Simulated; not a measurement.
# The hydrogen interstitial H_i (10-fold void) in C (Fd-3m) at charge +1, part 2 of 2

How does the lattice of C (Fd-3m) respond to H_i (10-fold void) at charge +1, and which states lie at the filling edge? The model is a cell of 128 host atoms with 1 H put in.

Plane-wave PAW DFT, PBE; relaxation and single points of a defect supercell at fixed charge in a uniform background.

So far. Step 2 (Geometry, PBE): Among the atoms that came to bonding distance: C24–H129 1.15 Å (from 1.79); C55–H129 1.15 Å (from 1.55).

**3. Single point on the relaxed structure**

Level of this step: plane-wave PAW DFT, PBE; single point of a charged defect supercell on the structure relaxed with PBE; PAW set soft_1.

The relaxed structure is kept and the sampling changed to a 2×2×2 shifted mesh. This run also reports how far each state near the gap is spread.

The sampling is now a 2×2×2 shifted mesh.

qp1.point/input.yaml

```yaml
crystal:
  checkpoint: "../qp1.relax_smeared.run"
  host: checkpoint
total_charge: 1
basis:
  ecutwfc: 420
  xc_grid: 2
hamiltonian:
  xc: pbe
  pseudopotentials: { kind: paw, paw: { folder: soft_1 } }
kpoints:
  mp_grid: { grid: [2, 2, 2], shift: [0.5, 0.5, 0.5] }
scf:
  occupations: { method: fermi_dirac, width: 0.01 }
  max_iter: 80
output:
  forces: true
  eigenvalues: true
  charged_corrections:
    epsilon: 5.87
    static_epsilon: 5.87
    defect_position: [0.1875, 0.6875, 0.6875]
  eigenstates: { localisation: true }
  populations: true
  band_densities: [{ bands: [v1, v1] }, { bands: [c1, c1] }]
  write_density: true
  write_potential: true
  volumetric_format: npy
checkpoint:
  read: "../qp1.relax_smeared.run"
  write: "../qp1.point.run"
  compress: false
  write_wavefunctions: false
  write_every: 100000
```

Started as:

```bash
$ dft run input.yaml --threads 4 --pin off --max-ram 7536MiB --backend cpu --events-out ev --progress --plain --runs-dir out
```

Numbers of over 12 decimals in the logs are rounded to 6 here.

Log:

```text
[...]
crystal.checkpoint: the structure is that of <dir>, a `relax` run, at its step 12: its result, under pbe at a charge of 1 e; 129 atoms read, 0 with a starting moment; crystal.structure_sha256 for this input is
[...]
Crystal: 129 atoms, lattice volume = 728.981 Å³
Basis set: ecut = 420 eV, 14211 PW (Γ), exchange–correlation on 144×144×144 points (8 copies of the dense FFT grid, shifted against one another)
Bands: 385, of which v1, the nominal top of the filled ones, is band 256 counted from 1 (255 counted from 0)
Symmetry: 1 space group operations
[...]
k-points: 4 of 8 (time reversal used)
[...]
iter 1 solved again at ethr=1.14e-5 eV; its pass at ethr=3.10e-3 eV (dr2=5.85e-2 eV) is discarded
[...]
SCF iter   6: F=-32128.979634 eV  HF=-32128.979634 eV  |F-HF|=2.58e-8  |Δ(HF+E_count)|=   2.25e-7  Δρ=3.43e-6  dr2=4.81e-8  ethr=1.95e-11  ⟨swp⟩=15.5  Hψ=11052  notcnv=0
SCF 1 converged in 6 iterations: F = -32128.979634 eV  dr2 = 4.81e-8
[...]
SCF converged after 6 iterations
Free energy (F): -32128.979634 eV
[...]
Internal energy: -32128.979634 eV  (E = F + TS)
E sigma→0 (E₀):  -32128.979634 eV
Fermi energy:    14.167062 eV
[...]
--- Forces (eV/Å), atoms counted from 1 ---
  atom   1  C     -0.00064313    -0.00094625    -0.00040187
  atom   2  C      0.00239205     0.00094447     0.00108125
  [... 27 atoms left out ...]
  atom  30  C     -0.00256776    -0.00084614     0.00819433
  atom  31  C      0.01440223    -0.01063551     0.07032027
  atom  32  C      0.00875380     0.00561573     0.01083867
  [... 21 atoms left out ...]
  atom  54  C      0.01676717    -0.04502478    -0.00756805
  atom  55  C     -0.21789712     0.12440682     0.03210516
  atom  56  C      0.07295698     0.00692136     0.01366666
  [... 4 atoms left out ...]
  atom  61  C     -0.00731342    -0.01075740     0.00551245
  atom  62  C      0.00181854    -0.00297586     0.00692206
  atom  63  C      0.01165267    -0.00361437     0.01002613
  [... 65 atoms left out ...]
  atom 129  H      0.03754900     0.00390826     0.04450243
  max |Σ_I F_I| component: 1.49e-5 eV/Å
--- Charged-cell corrections in eV (Makov–Payne, q = +1.000 e, ε = 5.870) ---
[...]
E_corr1          = +0.393627  (monopole, q²α_M/2εL)
[...]
--- Band table (eV) ---
[...]
[... further k-points left out ...]
--- Löwdin populations: 129 sites ---
  site symbol       q [e]
     0      C      3.9811
     1      C      3.9799
  [... 27 atoms left out ...]
    29      C      3.9861
    30      C      3.9795
    31      C      3.9939
  [... 21 atoms left out ...]
    53      C      3.9847
    54      C      3.9376
    55      C      3.9794
  [... 4 atoms left out ...]
    60      C      3.9880
    61      C      3.9828
    62      C      3.9939
  [... 65 atoms left out ...]
   128      H      0.6998
  spilling = 0.003557 (of n_electrons = 512.000000)
--- Band densities, each state counted as filled ---
  window                                       electrons  max residual (eV)  cut levels
  bands: [v1, v1]                               2.000000             2.3e-9           0
  bands: [c1, c1]                               2.000000             4.5e-4           0
```

It took 3.7 min on 4 threads of Arm Neoverse N1, shared host; peak memory 4.8 GiB; 13 min of CPU time.

Under PBE at a 2×2×2 shifted mesh the largest force component on this structure is 0.23 eV/Å, so it isn't at rest in these settings.

States next to the filling edge at the first k-point, on the run's own zero (eigenstates.tsv). The participation number counts the atoms that a state is spread over, of 129; bands count from 0.

| spin | band | energy (eV) | occupation | participation | largest share on | share |
| --- | --- | --- | --- | --- | --- | --- |
| both | 250 | 11.804 | 2.00 | 99.9 | C83 | 0.02 |
| both | 251 | 12.082 | 2.00 | 124.4 | C67 | 0.01 |
| both | 252 | 12.096 | 2.00 | 126.3 | C4 | 0.01 |
| both | 253 | 12.568 | 2.00 | 123.1 | C67 | 0.01 |
| both | 254 | 13.098 | 2.00 | 124.1 | C98 | 0.01 |
| both | 255 | 13.118 | 2.00 | 126.3 | C99 | 0.01 |
| both | 256 | 15.215 | 0.00 | 6.3 | C55 | 0.28 |
| both | 257 | 17.781 | 0.00 | 86.2 | C24 | 0.04 |
| both | 258 | 17.878 | 0.00 | 121.1 | C31 | 0.02 |
| both | 259 | 17.896 | 0.00 | 119.2 | C56 | 0.02 |
| both | 260 | 17.929 | 0.00 | 119.5 | C56 | 0.02 |

Under PBE at the first k-point of a 2×2×2 shifted mesh, the highest filled state is spread over 126 of 129 atoms, and the lowest empty one, 2.10 eV above it, is spread over 6 of 129 atoms.

Löwdin populations of the atoms near the centre, and their excess over far atoms of the same element, which can also hold differences between inequivalent host sites (the log counts sites from 0):

| atom | distance from the centre (Å) | electrons | excess |
| --- | --- | --- | --- |
| H129 | 1.04 | 0.700 | - |
| C61 | 1.55 | 3.988 | 0.008 |
| C63 | 1.55 | 3.994 | 0.013 |
| C31 | 1.61 | 3.980 | -0.001 |
| C55 | 1.63 | 3.938 | -0.043 |
| C32 | 1.79 | 3.994 | 0.013 |
| C30 | 1.80 | 3.986 | 0.006 |
| C62 | 1.80 | 3.983 | 0.002 |

Smooth density of the highest filled band in the bc plane at fractional x = 0.187, through the centre, with atoms of H within 0.45 Å of it.

Ten steps, logarithmic in the rise over the least value, from '_' (0.00 × 1e-2 Å⁻³) to '@' (1.45 × 1e-2 Å⁻³), each cell a mean:
```
++####==..__::**####==..__--**%%##==____::**%%##==____::
::====--______..====--______::====--______::====--______
..::--::....::....::::..______......__..::..::::::....::
**==::::::--++++==::::..::------....::==++++--::::::==**
@@%%++::::==##@@%%++....::==**##++::::==##%%##--::::==##
@@@@##--..::**@@@@##--__..--**####++::--**@@%%**::..::**
**%%##==____::**####==______--++**==::..--**##**--____::
::====--..____::====--________::::::..__..::====::______
..::----::..::..::::::....::..........::::::..::::....::
**==::::--==****==::::--==++++==..::::==****==::::--==**
@@%%++::--==##@@%%++::::==##@@%%++..::==##%%##==::--==##
@@@@##--..--**@@@@##--..::**@@@@##--__::**%%@@**::..::**
**##**==____--**%%##==____::**####==..__::++##**--____::
::====--______::====--______::====::______::====::______
..::----::......::--::::........::::....::....::::......
**==::::--==++++==::----==++++==::::--==++++==..::--==++
@@%%++::--==##@@%%++::--++##@@%%++..--++##@@%%++::--==##
%%@@##==..--**@@@@##--..--**@@@@##--..::**@@@@##--..::++
++##**==____::**%%##==____--**%%##==..__::**####==____..
::====--______::====--______::====--______::====--______
..::--::........::::::........::::::....::..::::::....::
**==::::::--++++--::::----++==--::::--==++++==..::--==++
@@%%++::::==##%%##++::::==##%%##==..--++##@@%%==::::==##
@@@@##==..::**@@@@##--..--**@@@@##::..--**@@@@##--..::**
```
Columns run along b (10.1 Å), rows up along c (10.1 Å). Atoms in or near the plane, at fractional coordinates: H at (0.59, 0.78).

Smooth density of the lowest empty band in the bc plane at fractional x = 0.187, through the centre, with atoms of H within 0.45 Å of it.

Values in Å⁻³, 13 rows by 16 columns, each cell a mean:
```
0.00 0.00 0.00 0.00 0.01 0.00 0.00 0.00 0.00 0.00 0.00 0.00 0.00 0.00 0.00 0.00
0.00 0.00 0.00 0.00 0.00 0.00 0.00 0.02 0.01 0.00 0.00 0.00 0.00 0.00 0.00 0.00
0.00 0.00 0.00 0.00 0.00 0.00 0.01 0.08 0.17 0.05 0.00 0.00 0.00 0.00 0.00 0.00
0.00 0.00 0.00 0.00 0.00 0.00 0.00 0.02 0.12 0.09 0.01 0.00 0.00 0.00 0.00 0.00
0.00 0.00 0.00 0.00 0.00 0.00 0.00 0.00 0.00 0.01 0.00 0.00 0.00 0.00 0.00 0.00
0.00 0.00 0.00 0.00 0.00 0.00 0.00 0.00 0.00 0.00 0.00 0.00 0.00 0.00 0.00 0.00
0.00 0.00 0.00 0.00 0.00 0.00 0.00 0.00 0.00 0.00 0.00 0.00 0.00 0.00 0.00 0.00
0.00 0.00 0.00 0.00 0.00 0.00 0.00 0.00 0.00 0.00 0.00 0.00 0.00 0.00 0.00 0.00
0.00 0.00 0.00 0.00 0.00 0.00 0.00 0.00 0.00 0.00 0.00 0.00 0.00 0.00 0.00 0.00
0.00 0.00 0.00 0.00 0.00 0.00 0.00 0.00 0.00 0.00 0.00 0.00 0.00 0.00 0.00 0.00
0.00 0.00 0.00 0.00 0.00 0.00 0.00 0.00 0.00 0.00 0.00 0.00 0.00 0.00 0.00 0.00
0.00 0.00 0.00 0.00 0.00 0.00 0.00 0.00 0.00 0.00 0.00 0.00 0.00 0.00 0.00 0.00
0.00 0.00 0.00 0.00 0.00 0.00 0.00 0.00 0.00 0.00 0.00 0.00 0.00 0.00 0.00 0.00
```
Columns run along b (10.1 Å), rows up along c (10.1 Å). Atoms in or near the plane, at fractional coordinates: H at (0.59, 0.78).

Valence density in the bc plane at fractional x = 0.187, through the centre, with atoms of H within 0.45 Å of it. It is the smooth field of the valence electrons, not physical close to the nuclei.

Ten even steps from '0' (0.1 e/Å³) to '9' (1.5 e/Å³), each cell a mean:
```
4641001464100146410014641001
1221000122100012210001221000
0111000011000000100000111000
3211123321001121101233211123
8621126862101356411268521126
9941015995100247831149941014
4641001464100023420014641001
1221000122100001110001221000
0111000011100000000000111000
3211123321112332101233211123
8621126862112686211268621126
9941015994101499410149941014
4641001464100146410014641001
1221000122100012210001221000
0111000011100001110000111000
3211123321112332111233211123
8621126862113686211368621126
9941015995101599410149941014
4641001464100146410014641001
1221000122100012210001221000
0111000011100001110000111000
3211123321112332111233211123
8621126862112686211268621126
9951015995101599410159941014
```
Columns run along b (10.1 Å), rows up along c (10.1 Å). Atoms in or near the plane, at fractional coordinates: H at (0.59, 0.78).

From the caveats of place-levels on the PBE run of this state at a 2×2×2 shifted mesh, each cut to its opening words:

- charge +1: it parts from the run at its places by a charge that spreads by about 1.6 Å along one vector (1.4 Å or more is wide), by its potential at epsilon 5.87, taken [...]

**4. Outcome**

```
charge                                                                 : +1
total moment                                                           : none, the run has no spin polarisation
energy gained in the first finished relaxation of this state as set up : 8.29 eV, from the start as set up
largest displacement from the places given at the start                : 1.04 Å
neighbours of H129                                                     : C 1.15, C 1.15, C 1.71, C 1.71, C 2.06, C 2.06, C 2.12, C 2.12 Å
highest filled state at the first k-point                              : spread over 126 of 129 atoms
lowest empty state at the first k-point                                : 2.10 eV above it, spread over 6 of 129 atoms
```

In words: At charge +1 the cell relaxes by 8.29 eV from its start (a figure that depends in part on that start) in its first finished relaxation; after the last one (PBE) atoms stand up to 1.04 Å from the places given at the start; at the first k-point the highest filled state is spread over 126 of 129 atoms and the lowest empty one lies 2.10 eV above it. place-levels (PBE) holds charge +1 at 0 μB. The energy fell by 8.295 eV from the randomly displaced start; against the sites as typed, H129 ends farthest off, by 1.04 Å, once the mean shift is taken out. H129 ends 1.04 Å from where it was put, so the defect's name tells the start alone. Against a neutral run at the same places, place-levels reads the difference in charge as wide (1.59 Å where it is widest against the cell, wide from 1.43 Å); the carrier so read can be that of either run. Keep in mind: PBE makes the gap too small and tends to spread out bound carriers; force components of up to 0.23 eV/Å remain in a run at the final settings.

[Logs are printed without paths, hosts, clocks, repeated set-up lines and the standing remarks that a program may print on its own settings, such as how far it seeks lower states.]

[Hosts, paths, dates, database ids (printed as entryN), source tags and the programs' standing remarks are cut or masked in the printed files.]

[A defect's name tells the site on which it was built; relaxed atoms can leave that site.]

[For some hosts the program warned that the k-mesh of the response run may be too coarse for force constants and the static dielectric constant; such warnings are not shown here.]
